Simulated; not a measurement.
# SiC (P6_3mc): Hf_Si, q = −1

One charge state (−1) of a substitutional impurity in SiC (P6_3mc), run in a cell of 108 host atoms with 1 Si taken out and 1 Hf put in.

Method: plane-wave PAW DFT, r2SCAN; relaxation and single points of a defect supercell at fixed charge in a uniform background.

## 1. Set-up

The cell holds 108 atoms: 53 Si, 54 C and 1 Hf. Cell: a = 9.236 Å, b = 9.236 Å, c = 15.108 Å, α = 90.0°, β = 90.0°, γ = 120.0°. It derives from SiC (space group P6_3mc). Nearest the centre at fractional (0.667, 0.667, 0.500): Hf101 at 0.00 Å, C71 at 1.89 Å, C107 at 1.89 Å, C59 at 1.89 Å, C104 at 1.89 Å, Si77 at 3.08 Å, Si53 at 3.08 Å, Si5 at 3.08 Å. The cell carries charge −1.

The host's dielectric constants go in as inputs: (7.09, 7.09, 7.35) for the electrons alone, (10.43, 10.43, 10.95) with the ions, computed on the host (DFPT, PBEsol, on the r2SCAN cell), and a cell off the functional's own equilibrium shifts the ionic part.

The cell's shortest repeat is 9.2 Å.

The run is spin-polarised, with the moment locked to 1 μB.

## 2. Geometry, r2SCAN

Random displacements of about 0.05 Å break the site symmetry at the start, so that the relaxation can reach a distorted minimum if there is one. Forces are taken at one point at (¼, ¼, ¼). The cell holds 1 electron more than the neutral one, with a uniform background that keeps it neutral on the whole. The electron count is odd, so at least one spin is unpaired; this run locks the moment at 1 μB.

Input file qm1_M1.relax/input.yaml:

```yaml
crystal:
  lattice:
    - [9.23599493, 0.0, 0.0]
    - [-4.61799746, 7.99860624, 0.0]
    - [0.0, 0.0, 15.1078644]
  atoms:
    - { symbol: Si, position: [0.11111111, 0.22222222, 0.8329854] }
    - { symbol: Si, position: [0.22222222, 0.11111111, 0.3329854] }
[... 2 atom lines left out ...]
    - { symbol: Si, position: [0.0, 0.0, 0.49972248] }
[... 2 atom lines left out ...]
    - { symbol: C, position: [0.0, 0.0, 0.37436694] }
[... 2 atom lines left out ...]
    - { symbol: C, position: [0.22222222, 0.11111111, 0.54152848] }
[... 2 atom lines left out ...]
    - { symbol: Si, position: [0.22222222, 0.44444444, 0.3329854] }
    - { symbol: Si, position: [0.22222222, 0.44444444, 0.66650102] }
[... 7 atom lines left out ...]
    - { symbol: C, position: [0.22222222, 0.44444444, 0.54152848] }
[... 5 atom lines left out ...]
    - { symbol: Si, position: [0.0, 0.66666667, 0.49972248] }
[... 2 atom lines left out ...]
    - { symbol: C, position: [0.0, 0.66666667, 0.37436694] }
    - { symbol: C, position: [0.11111111, 0.88888889, 0.70799668] }
[... 1 atom line left out ...]
    - { symbol: C, position: [0.22222222, 0.77777778, 0.54152848] }
[... 5 atom lines left out ...]
    - { symbol: Si, position: [0.33333333, 0.0, 0.49972248] }
[... 3 atom lines left out ...]
    - { symbol: C, position: [0.44444444, 0.22222222, 0.70799668] }
[... 1 atom line left out ...]
    - { symbol: C, position: [0.55555556, 0.11111111, 0.54152848] }
[... 2 atom lines left out ...]
    - { symbol: Si, position: [0.55555556, 0.44444444, 0.3329854] }
    - { symbol: Si, position: [0.55555556, 0.44444444, 0.66650102] }
[... 1 atom line left out ...]
    - { symbol: Si, position: [0.33333333, 0.33333333, 0.49972248] }
[... 2 atom lines left out ...]
    - { symbol: C, position: [0.33333333, 0.33333333, 0.37436694] }
    - { symbol: C, position: [0.44444444, 0.55555556, 0.70799668] }
    - { symbol: C, position: [0.55555556, 0.44444444, 0.20799668] }
    - { symbol: C, position: [0.55555556, 0.44444444, 0.54152848] }
[... 2 atom lines left out ...]
    - { symbol: Si, position: [0.55555556, 0.77777778, 0.3329854] }
    - { symbol: Si, position: [0.55555556, 0.77777778, 0.66650102] }
[... 1 atom line left out ...]
    - { symbol: Si, position: [0.33333333, 0.66666667, 0.49972248] }
[... 2 atom lines left out ...]
    - { symbol: C, position: [0.33333333, 0.66666667, 0.37436694] }
    - { symbol: C, position: [0.44444444, 0.88888889, 0.70799668] }
    - { symbol: C, position: [0.55555556, 0.77777778, 0.20799668] }
    - { symbol: C, position: [0.55555556, 0.77777778, 0.54152848] }
[... 2 atom lines left out ...]
    - { symbol: Si, position: [0.88888889, 0.11111111, 0.3329854] }
    - { symbol: Si, position: [0.88888889, 0.11111111, 0.66650102] }
[... 1 atom line left out ...]
    - { symbol: Si, position: [0.66666667, 0.0, 0.49972248] }
[... 2 atom lines left out ...]
    - { symbol: C, position: [0.66666667, 0.0, 0.37436694] }
[... 2 atom lines left out ...]
    - { symbol: C, position: [0.88888889, 0.11111111, 0.54152848] }
[... 2 atom lines left out ...]
    - { symbol: Si, position: [0.88888889, 0.44444444, 0.3329854] }
    - { symbol: Si, position: [0.88888889, 0.44444444, 0.66650102] }
[... 1 atom line left out ...]
    - { symbol: Si, position: [0.66666667, 0.33333333, 0.49972248] }
[... 2 atom lines left out ...]
    - { symbol: C, position: [0.66666667, 0.33333333, 0.37436694] }
    - { symbol: C, position: [0.77777778, 0.55555556, 0.70799668] }
[... 1 atom line left out ...]
    - { symbol: C, position: [0.88888889, 0.44444444, 0.54152848] }
[... 2 atom lines left out ...]
    - { symbol: Si, position: [0.88888889, 0.77777778, 0.3329854] }
    - { symbol: Si, position: [0.88888889, 0.77777778, 0.66650102] }
[... 1 atom line left out ...]
    - { symbol: Hf, position: [0.66666667, 0.66666667, 0.49972248] }
[... 2 atom lines left out ...]
    - { symbol: C, position: [0.66666667, 0.66666667, 0.37436694] }
    - { symbol: C, position: [0.77777778, 0.88888889, 0.70799668] }
    - { symbol: C, position: [0.88888889, 0.77777778, 0.20799668] }
    - { symbol: C, position: [0.88888889, 0.77777778, 0.54152848] }
    - { symbol: C, position: [0.77777778, 0.88888889, 0.04152848] }
  host:
    repeats: [3, 3, 1]
    atoms:
      - { symbol: Si, position: [0.33333333, 0.66666667, 0.8329854] }
      - { symbol: Si, position: [0.66666667, 0.33333333, 0.3329854] }
      # ... 10 more atoms of the perfect host
total_charge: -1
basis:
  ecutwfc: 500
  xc_grid: 2
hamiltonian:
  xc: r2scan
  pseudopotentials: { kind: paw, paw: { folder: soft_1 } }
kpoints:
  mp_grid: { grid: [1, 1, 1], shift: [0.25, 0.25, 0.25] }
magnetization:
  spin_polarized: true
  initial_magnetization: 1
  spin_locking: { lock_magnetization: hard }
scf:
  occupations: { method: fixed }
  max_iter: 60
output:
  forces: true
  charged_corrections:
    epsilon: [7.09, 7.09, 7.35]
    static_epsilon: [10.43, 10.43, 10.95]
    defect_position: [0.666667, 0.666667, 0.499722]
relax:
  f_tol: 0.02
  max_steps: 80
  random_displacement: { amplitude: 0.05, seed: 7051 }
checkpoint:
  write: "../qm1_M1.relax.run"
  compress: false
  write_wavefunctions: true
  write_every: 100000
```

On the command line:

```console
dft run input.yaml --threads 4 --pin off --max-ram 15073MiB --backend cpu --events-out ev --progress --plain --runs-dir out
```

Numbers of over 12 decimals in the logs are rounded to 6 here.

The log of the run:

```text
[... repeated set-up lines and file paths are left out, and long positions are rounded to six places ...]
Warning: This run holds its total moment fixed (magnetization.spin_locking.lock_magnetization: hard) and mixes its density by anderson or broyden (scf.mixing.algorithm, typed or taken by auto). [...]
Engine: dft, aarch64-unknown-linux-gnu
Pseudopotentials: kind: paw
Pseudopotential: Si, paw, valence charge 4, recommended cutoff 500 eV (meta_gga), soft_1/Si.paw
Pseudopotential: C, paw, valence charge 4, recommended cutoff 500 eV (meta_gga), soft_1/C.paw
Pseudopotential: Hf, paw, valence charge 26, recommended cutoff 500 eV (meta_gga), soft_1/Hf.paw
Functional definition: r2SCAN
  parameter k0 = 0.174
  parameter k1 = 0.065
  parameter a1 = 4.9479
  exchange = r2scan_x(k0 = k0, k1 = k1, a1 = a1)
  correlation = r2scan_c
Crystal: 108 atoms, lattice volume = 1116.095 Å³
Basis set: ecut = 500 eV, 28399 PW (Γ), exchange–correlation on 144×144×240 points (8 copies of the dense FFT grid, shifted against one another)
Bands: 336, of which v1, the nominal top of the filled ones, is band 228 counted from 1 (227 counted from 0)
Symmetry: 1 space group operations
k-points: 1
Non-local potential: Si, projectors of the file, l = 0: 2, l = 1: 2, l = 2: 1
Non-local potential: C, projectors of the file, l = 0: 2, l = 1: 2, l = 2: 1
Non-local potential: Hf, projectors of the file, l = 0: 3, l = 1: 2, l = 2: 2, l = 3: 3
PAW form: soft (Blöchl's): semilocal exchange-correlation on the pseudo side does not see the compensation charge
PAW frozen core: Si, regenerated for the run's functional (the file was generated under x = pbe(κ = 0.804, μ = 0.219515), c = pbe(β = 0.066725))
PAW frozen core: C, regenerated for the run's functional (the file was generated under x = pbe(κ = 0.804, μ = 0.219515), c = pbe(β = 0.066725))
PAW frozen core: Hf, regenerated for the run's functional (the file was generated under x = pbe(κ = 0.804, μ = 0.219515), c = pbe(β = 0.066725))
PAW one-centre angular grid: Si, 302 points (default); XC on 160 Gauss nodes
PAW one-centre angular grid: C, 302 points (default); XC on 219 of its mesh's 2255 points in the sphere
PAW one-centre angular grid: Hf, 974 points (default); XC on 224 Gauss nodes
Initial density: superposition of atomic densities (chi_scale 0.1, normalization cell, long waves kept (reshape's long-wave potential 0.89 eV rms))
Starting moments: Σ|m| = 1 μB on 108 of 108 sites
Initial wavefunctions: pseudopotential atomic-orbital guess
Functional: x = r2scan, c = r2scan; τ floored in thin density (d = 2e-4 eV/Å³)
SCF iter   1: F=—  HF=-63298.904276 eV  |F-HF|=—  |Δ(HF+E_count)|=         —  Δρ=7.35e-2 (↑7.35e-2 ↓7.26e-2)  dr2=3.58e2  dr2_τ=7.91e0  dr2_m=1.56e-1  M=1.000 μB ∫|m|=1.014 μB  β_m=1.20  ethr=3.10e-3  ⟨swp⟩=5.0  Hψ=2254  notcnv=0  defer=212
preconditioner: auto → Resta (q_TF=auto, 2.349 Å⁻¹)  ε∞=3.8  [insulator: Δε(μ)=0.124 eV  Ē_g=13.952 eV  n_scr=244 (ndim 8)  ℏωp=23.5 eV  f_vac=0.000  ε∞_Penn≈3.8]
spin=Collinear: Resta preconditioning applied to the charge; magnetization (m = ρ↑ − ρ↓) channel mixes plain (no charge-response kernel on spin).
SCF iter   2: F=—  HF=-63230.645580 eV  |F-HF|=—  |Δ(HF+E_count)|=    6.83e1  Δρ=4.34e-2 (↑4.29e-2 ↓4.34e-2)  dr2=1.18e2  dr2_τ=4.16e-1  dr2_m=1.24e-2  M=1.000 μB ∫|m|=1.094 μB  β_m=1.20  ethr=3.10e-3  ⟨swp⟩=4.0  Hψ=1176  notcnv=0  defer=212  κ⁻¹=1.0e0(r=1)
SCF iter   3: F=—  HF=-63209.171698 eV  |F-HF|=—  |Δ(HF+E_count)|=    2.15e1  Δρ=1.64e-2 (↑1.64e-2 ↓1.59e-2)  dr2=8.40e0  dr2_τ=5.88e-2  dr2_m=8.08e-2  M=1.000 μB ∫|m|=1.277 μB  β_m=1.20  ethr=3.10e-3  ⟨swp⟩=4.0  Hψ=1406  notcnv=0  defer=210  κ⁻¹=5.7e-2(r=2)
SCF iter   4: F=—  HF=-63210.053157 eV  |F-HF|=—  |Δ(HF+E_count)|=   8.81e-1  Δρ=1.15e-2 (↑1.14e-2 ↓1.15e-2)  dr2=3.82e0  dr2_τ=1.91e-2  dr2_m=3.75e-3  M=1.000 μB ∫|m|=1.177 μB  β_m=1.20  ethr=1.85e-3  ⟨swp⟩=2.0  Hψ=1033  notcnv=0  defer=213  κ⁻¹=6.5e-3(r=3)
SCF iter   5: F=—  HF=-63210.630790 eV  |F-HF|=—  |Δ(HF+E_count)|=   5.78e-1  Δρ=4.23e-3 (↑4.23e-3 ↓4.18e-3)  dr2=5.86e-1  dr2_τ=4.41e-3  dr2_m=6.37e-3  M=1.000 μB ∫|m|=1.182 μB  β_m=1.20  ethr=8.40e-4  ⟨swp⟩=2.5  Hψ=812  notcnv=0  defer=213  κ⁻¹=1.1e-3(r=4)
SCF iter   6: F=—  HF=-63210.715552 eV  |F-HF|=—  |Δ(HF+E_count)|=   8.48e-2  Δρ=1.86e-3 (↑1.76e-3 ↓1.86e-3)  dr2=1.01e-1  dr2_τ=6.48e-4  dr2_m=2.12e-3  M=1.000 μB ∫|m|=1.150 μB  β_m=1.20  ethr=1.29e-4  ⟨swp⟩=2.5  Hψ=924  notcnv=0  defer=213  κ⁻¹=8.1e-4(r=5)
SCF iter   7: F=—  HF=-63210.733991 eV  |F-HF|=—  |Δ(HF+E_count)|=   1.84e-2  Δρ=6.89e-4 (↑6.89e-4 ↓6.55e-4)  dr2=2.05e-2  dr2_τ=1.31e-4  dr2_m=1.26e-4  M=1.000 μB ∫|m|=1.142 μB  β_m=1.20  ethr=2.22e-5  ⟨swp⟩=3.0  Hψ=927  notcnv=0  defer=213  κ⁻¹=5.4e-5(r=6)
SCF iter   8: F=—  HF=-63210.734890 eV  |F-HF|=—  |Δ(HF+E_count)|=   8.99e-4  Δρ=4.12e-4 (↑3.93e-4 ↓4.12e-4)  dr2=4.96e-3  dr2_τ=3.94e-5  dr2_m=6.38e-5  M=1.000 μB ∫|m|=1.141 μB  β_m=1.20  ethr=4.51e-6  ⟨swp⟩=2.5  Hψ=865  notcnv=0  defer=213  κ⁻¹=3.3e-5(r=7)
SCF iter   9: F=—  HF=-63210.735495 eV  |F-HF|=—  |Δ(HF+E_count)|=   6.05e-4  Δρ=2.18e-4 (↑2.18e-4 ↓2.12e-4)  dr2=1.51e-3  dr2_τ=8.31e-6  dr2_m=9.79e-6  M=1.000 μB ∫|m|=1.141 μB  β_m=1.20  ethr=1.09e-6  ⟨swp⟩=2.0  Hψ=1139  notcnv=0  defer=213  κ⁻¹=1.3e-6(r=8)
SCF iter  10: F=—  HF=-63210.735899 eV  |F-HF|=—  |Δ(HF+E_count)|=   4.04e-4  Δρ=1.01e-4 (↑9.77e-5 ↓1.01e-4)  dr2=4.87e-4  dr2_τ=3.01e-6  dr2_m=8.29e-6  M=1.000 μB ∫|m|=1.140 μB  β_m=1.20  ethr=3.31e-7  ⟨swp⟩=2.0  Hψ=919  notcnv=0  defer=213  κ⁻¹=1.3e-6(r=8)
SCF iter  11: F=—  HF=-63210.736036 eV  |F-HF|=—  |Δ(HF+E_count)|=   1.37e-4  Δρ=3.79e-5 (↑3.73e-5 ↓3.79e-5)  dr2=7.36e-5  dr2_τ=2.42e-7  dr2_m=1.03e-6  M=1.000 μB ∫|m|=1.140 μB  β_m=1.20  ethr=1.07e-7  ⟨swp⟩=2.0  Hψ=916  notcnv=0  defer=213  κ⁻¹=6.5e-6(r=8)
SCF iter  12: F=—  HF=-63210.736041 eV  |F-HF|=—  |Δ(HF+E_count)|=   5.09e-6  Δρ=1.91e-5 (↑1.91e-5 ↓1.88e-5)  dr2=9.35e-6  dr2_τ=7.48e-8  dr2_m=6.20e-8  M=1.000 μB ∫|m|=1.140 μB  β_m=1.20  ethr=2.20e-9  ⟨swp⟩=2.0  Hψ=2135  notcnv=0  κ⁻¹=2.7e-6(r=8)
SCF iter  13: F=-63210.736039 eV  HF=-63210.736040 eV  |F-HF|=1.14e-6  |Δ(HF+E_count)|=   1.14e-6  Δρ=6.22e-6 (↑6.22e-6 ↓6.06e-6)  dr2=2.24e-6  dr2_τ=1.19e-8  dr2_m=4.34e-8  M=1.000 μB ∫|m|=1.140 μB  ethr=2.05e-9  ⟨swp⟩=3.0  Hψ=1590  notcnv=0
SCF 1 converged in 13 iterations: F = -63210.736039 eV  dr2 = 2.24e-6
  greatest PAW one-centre occupation: 0.998 electrons in one spin orbital (limit 2), on the Hf atom at site 100 (counted from 0), in its partial waves of l = 0
[...]
SCF iter   4: F=—  HF=-63216.502858 eV  |F-HF|=—  |Δ(HF+E_count)|=   3.90e-5  Δρ=4.59e-5 (↑4.59e-5 ↓4.59e-5)  dr2=6.16e-5  dr2_τ=2.85e-7  dr2_m=2.49e-8  M=1.000 μB ∫|m|=1.143 μB  β_m=1.20  ethr=6.53e-8  ⟨swp⟩=2.0  Hψ=919  notcnv=0  defer=213  κ⁻¹=9.5e-3(r=3)
SCF iter   5: F=—  HF=-63216.502446 eV  |F-HF|=—  |Δ(HF+E_count)|=   4.12e-4  Δρ=1.91e-5 (↑1.91e-5 ↓1.90e-5)  dr2=1.03e-5  dr2_τ=5.71e-8  dr2_m=1.31e-8  M=1.000 μB ∫|m|=1.143 μB  β_m=1.20  ethr=1.35e-8  ⟨swp⟩=2.0  Hψ=919  notcnv=0  defer=208  κ⁻¹=6.2e-4(r=4)
SCF iter   6: F=—  HF=-63216.502448 eV  |F-HF|=—  |Δ(HF+E_count)|=   1.51e-6  Δρ=6.11e-6 (↑6.04e-6 ↓6.11e-6)  dr2=9.63e-7  dr2_τ=7.94e-9  dr2_m=1.96e-8  M=1.000 μB ∫|m|=1.143 μB  β_m=1.20  ethr=2.26e-9  ⟨swp⟩=2.0  Hψ=919  notcnv=0  defer=208  κ⁻¹=1.2e-4(r=5)
SCF iter   7: F=—  HF=-63216.502448 eV  |F-HF|=—  |Δ(HF+E_count)|=   2.34e-7  Δρ=3.34e-6 (↑3.34e-6 ↓3.32e-6)  dr2=3.20e-7  dr2_τ=2.18e-9  dr2_m=1.59e-9  M=1.000 μB ∫|m|=1.143 μB  β_m=1.20  ethr=2.12e-10  ⟨swp⟩=2.0  Hψ=919  notcnv=0  defer=208  κ⁻¹=4.3e-5(r=6)
SCF iter   8: F=—  HF=-63216.502448 eV  |F-HF|=—  |Δ(HF+E_count)|=   1.00e-7  Δρ=1.61e-6 (↑1.56e-6 ↓1.61e-6)  dr2=8.05e-8  dr2_τ=5.19e-10  dr2_m=2.09e-9  M=1.000 μB ∫|m|=1.143 μB  β_m=1.20  ethr=2.20e-11  ⟨swp⟩=3.0  Hψ=1991  notcnv=0  κ⁻¹=1.1e-5(r=7)
SCF iter   9: F=-63216.502448 eV  HF=-63216.502448 eV  |F-HF|=7.96e-9  |Δ(HF+E_count)|=   3.23e-8  Δρ=8.97e-7 (↑8.97e-7 ↓8.96e-7)  dr2=1.85e-8  dr2_τ=1.33e-10  dr2_m=8.97e-11  M=1.000 μB ∫|m|=1.143 μB  ethr=1.77e-11  ⟨swp⟩=3.0  Hψ=1536  notcnv=0
SCF 7 converged in 9 iterations: F = -63216.502448 eV  dr2 = 1.85e-8
relax step   7: F+E_penalty+E_count = -63216.50244811 eV  Δ(F+E_penalty+E_count) = -1.315e-3 eV  max|allowed force component| = 1.115e-2 eV/Å  Δτ_max = 0.0082 Å  (9 SCF iters, accepted)
NSCF: frozen V_eff on 1 k-points
the band table was solved once a step of the walk had ended and its energy, with any forces and stress, was formed, with the checks that follow a solve (3456 applications of the Hamiltonian). They found nothing against the state; [...]
iter 1 solved again at ethr=4.06e-12 eV; its pass at ethr=3.10e-3 eV (dr2=1.85e-8 eV) is discarded
SCF iter   1: F=—  HF=-63216.502448 eV  |F-HF|=—  |Δ(HF+E_count)|=         —  Δρ=8.96e-7 (↑8.96e-7 ↓8.95e-7)  dr2=1.84e-8  dr2_τ=1.33e-10  dr2_m=8.96e-11  M=1.000 μB ∫|m|=1.143 μB  β_m=1.20  ethr=4.06e-12  ⟨swp⟩=2.0  Hψ=1875  notcnv=0
SCF iter   2: F=-63216.502448 eV  HF=-63216.502448 eV  |F-HF|=5.57e-9  |Δ(HF+E_count)|=   4.93e-9  Δρ=6.52e-7 (↑6.52e-7 ↓6.52e-7)  dr2=9.45e-9  dr2_τ=7.06e-11  dr2_m=5.93e-12  M=1.000 μB ∫|m|=1.143 μB  ethr=4.05e-12  ⟨swp⟩=2.5  Hψ=1136  notcnv=0
SCF 8 converged in 2 iterations: F = -63216.502448 eV  dr2 = 9.45e-9
NSCF: frozen V_eff on 1 k-points
the band table was solved once a step of the walk had ended and its energy, with any forces and stress, was formed, with the checks that follow a solve (2141 applications of the Hamiltonian). They found nothing against the state; [...]
SCF converged after 2 iterations
Stability not checked: this state was not tested for a lower state beside it, because the mixer in use, unlike msr1, does not test its closes by its own steps (another_mixer; see scf.mixing.algorithm and scf.lower_state_search)
Magnetization: 1.0000 μB (228.0000 up, 227.0000 down)
Absolute magnetization: 1.1470 μB (∫|ρ↑−ρ↓|, with the PAW one-centre terms)
Spin contamination: 0.0009 ħ² per cell (⟨S²⟩ above its minimum at these occupations)
Per-site moments (μB) at R_I (Å): [(0.00122489, 0.776201), (0.00128951, 0.775522), (0.0030867, 0.775871), [... 105 left out ...]
Free energy (F): -63216.502448 eV
Harris-Foulkes:  -63216.502448 eV  (|F-HF|=5.57e-9)
Internal energy: -63216.502448 eV  (E = F + TS)
E sigma→0 (E₀):  -63216.502448 eV
Fermi energy:    12.259334 (↑ 12.259334, ↓ 9.411234) eV
--- Per-component energies (eV) ---
  E_band       = 1255.353628
  E_kinetic    = 7619.712855
  E_local      = -15659.317250  (includes V_loc(G=0)·N_el)
  E_nonlocal   = 2421.307309
  E_hartree    = 6879.800426
  E_xc         = -5695.811822
  E_vxc        = -6618.482254  (∫ρ·V_xc dr)
  E_paw        = -40682.249539  (= ΣΔE_a)
  E_vpaw       = -576.881436  (= ΣTr[D̂ρ^β])
  E_aug_tail   = 0.000867  (compensation charges beyond the density's cutoff)
  E_vtau       = 309.411905  (kinetic-family band-sum trace: ∫τ·v_τ [+ j·A + Jᵃ·Aᵃ] dr)
  E_ewald      = -18094.878104
  E_core_change = -5.067190  (= ΣΔE_core)
  E_smearing   = -0.000000  (= −TS)
  E_closure    = -0.000000  (closes the sum)
  E_deformation_potential = -18.367447  (in the stress; not in F)
  Σ components = -63216.502448   (vs F -63216.502448, Δ=0.00e0)
--- Forces (eV/Å), atoms counted from 1 ---
  atom   1  Si    -0.00077632     0.00067429    -0.00099583
  atom   2  Si    -0.00082828    -0.00183740     0.00108498
  [... 2 atoms left out ...]
  atom   5  Si    -0.00240097     0.00311209    -0.00153397
  [... 47 atoms left out ...]
  atom  53  Si    -0.00188610    -0.00556888     0.00152589
  [... 5 atoms left out ...]
  atom  59  C      0.00136282    -0.00263507     0.00314059
  [... 5 atoms left out ...]
  atom  65  Si    -0.00100661     0.00226538     0.00087440
  [... 5 atoms left out ...]
  atom  71  C      0.00392049     0.00599712     0.00074511
  [... 5 atoms left out ...]
  atom  77  Si     0.00165617    -0.00270618     0.00054862
  [... 11 atoms left out ...]
  atom  89  Si     0.00184309    -0.00289018     0.00289158
  [... 11 atoms left out ...]
  atom 101  Hf    -0.00184011    -0.00043923    -0.00153635
  [... 2 atoms left out ...]
  atom 104  C      0.00129517     0.00695119    -0.00170345
  [... 2 atoms left out ...]
  atom 107  C     -0.01111706    -0.00237074    -0.00101151
  [... 1 atom left out ...]
  max |Σ_I F_I| component: 4.70e-2 eV/Å
--- Charged-cell corrections in eV (Makov–Payne, q = -1.000 e, ε = [10.430, 10.430, 10.950]) ---
  F (periodic)     = -63216.502448  (uncorrected; the corrections below are reported, never added to it)
  E_corr1          = +0.166523  (monopole, q²α_M/2ε̄L, of the cell on which ε is isotropic)
  F Makov-Payne    = -63216.335925  (F + E_corr1; no measured alignment; for a localised charge, not one spread in a band: unchecked)
  no potential alignment in this run, which stands beside a crystal: run the host's input off dft write-host-input, and read the two finished runs by dft place-levels (neither reads a slab, a wire or a sheet, whose cell leaves a vacuum)
--- Band table (eV) ---
  k-point 0 ↑: bands = ["-52.3003", "-20.5873", "-20.5523", "-20.5272", [... 328 left out ...] "18.3383", "18.3501", "18.3982", "18.4163"]
  k-point 0 ↓: bands = ["-52.2739", "-20.5623", "-20.5122", "-20.4805", [... 328 left out ...] "18.3541", "18.3695", "18.4168", "18.4362"]
--- Relaxed structure (7 steps of the walk, 6 accepted, 0 SCFs on fresh bases) ---
  F+E_penalty+E_count = -63216.50244811 eV   max|allowed force component| = 1.115e-2 eV/Å
  atoms:
    - { symbol: Si, position: [0.111926, 0.220621, 0.832417] }
    - { symbol: Si, position: [0.222454, 0.111970, 0.332251] }
    [... 2 atoms left out ...]
    - { symbol: Si, position: [0.003535, 0.001743, 0.500224] }
    [... 47 atoms left out ...]
    - { symbol: Si, position: [0.331943, 0.329929, 0.500209] }
    [... 5 atoms left out ...]
    - { symbol: C, position: [0.545570, 0.423181, 0.546043] }
    [... 5 atoms left out ...]
    - { symbol: Si, position: [0.330952, 0.668418, 0.500138] }
    [... 5 atoms left out ...]
    - { symbol: C, position: [0.544387, 0.789442, 0.546597] }
    [... 5 atoms left out ...]
    - { symbol: Si, position: [0.665355, 0.002735, 0.500128] }
    [... 11 atoms left out ...]
    - { symbol: Si, position: [0.665361, 0.331301, 0.499803] }
    [... 11 atoms left out ...]
    - { symbol: Hf, position: [0.664768, 0.667765, 0.498156] }
    [... 2 atoms left out ...]
    - { symbol: C, position: [0.666799, 0.668134, 0.360219] }
    [... 2 atoms left out ...]
    - { symbol: C, position: [0.909517, 0.787712, 0.545997] }
    [... 1 atom left out ...]
```

The job ended after 11 min (4 threads of Arm Neoverse V1, shared host; peak memory 5.5 GiB).

[end of part 1 of 2]

[Logs are printed without paths, hosts, clocks, repeated set-up lines and the standing remarks that a program may print on its own settings, such as how far it seeks lower states.]

[Hosts, paths, dates, database ids (printed as entryN), source tags and the programs' standing remarks are cut or masked in the printed files.]

[A defect's name tells the site on which it was built; relaxed atoms can leave that site.]

[For some hosts the program warned that the k-mesh of the response run may be too coarse for force constants and the static dielectric constant; such warnings are not shown here.]
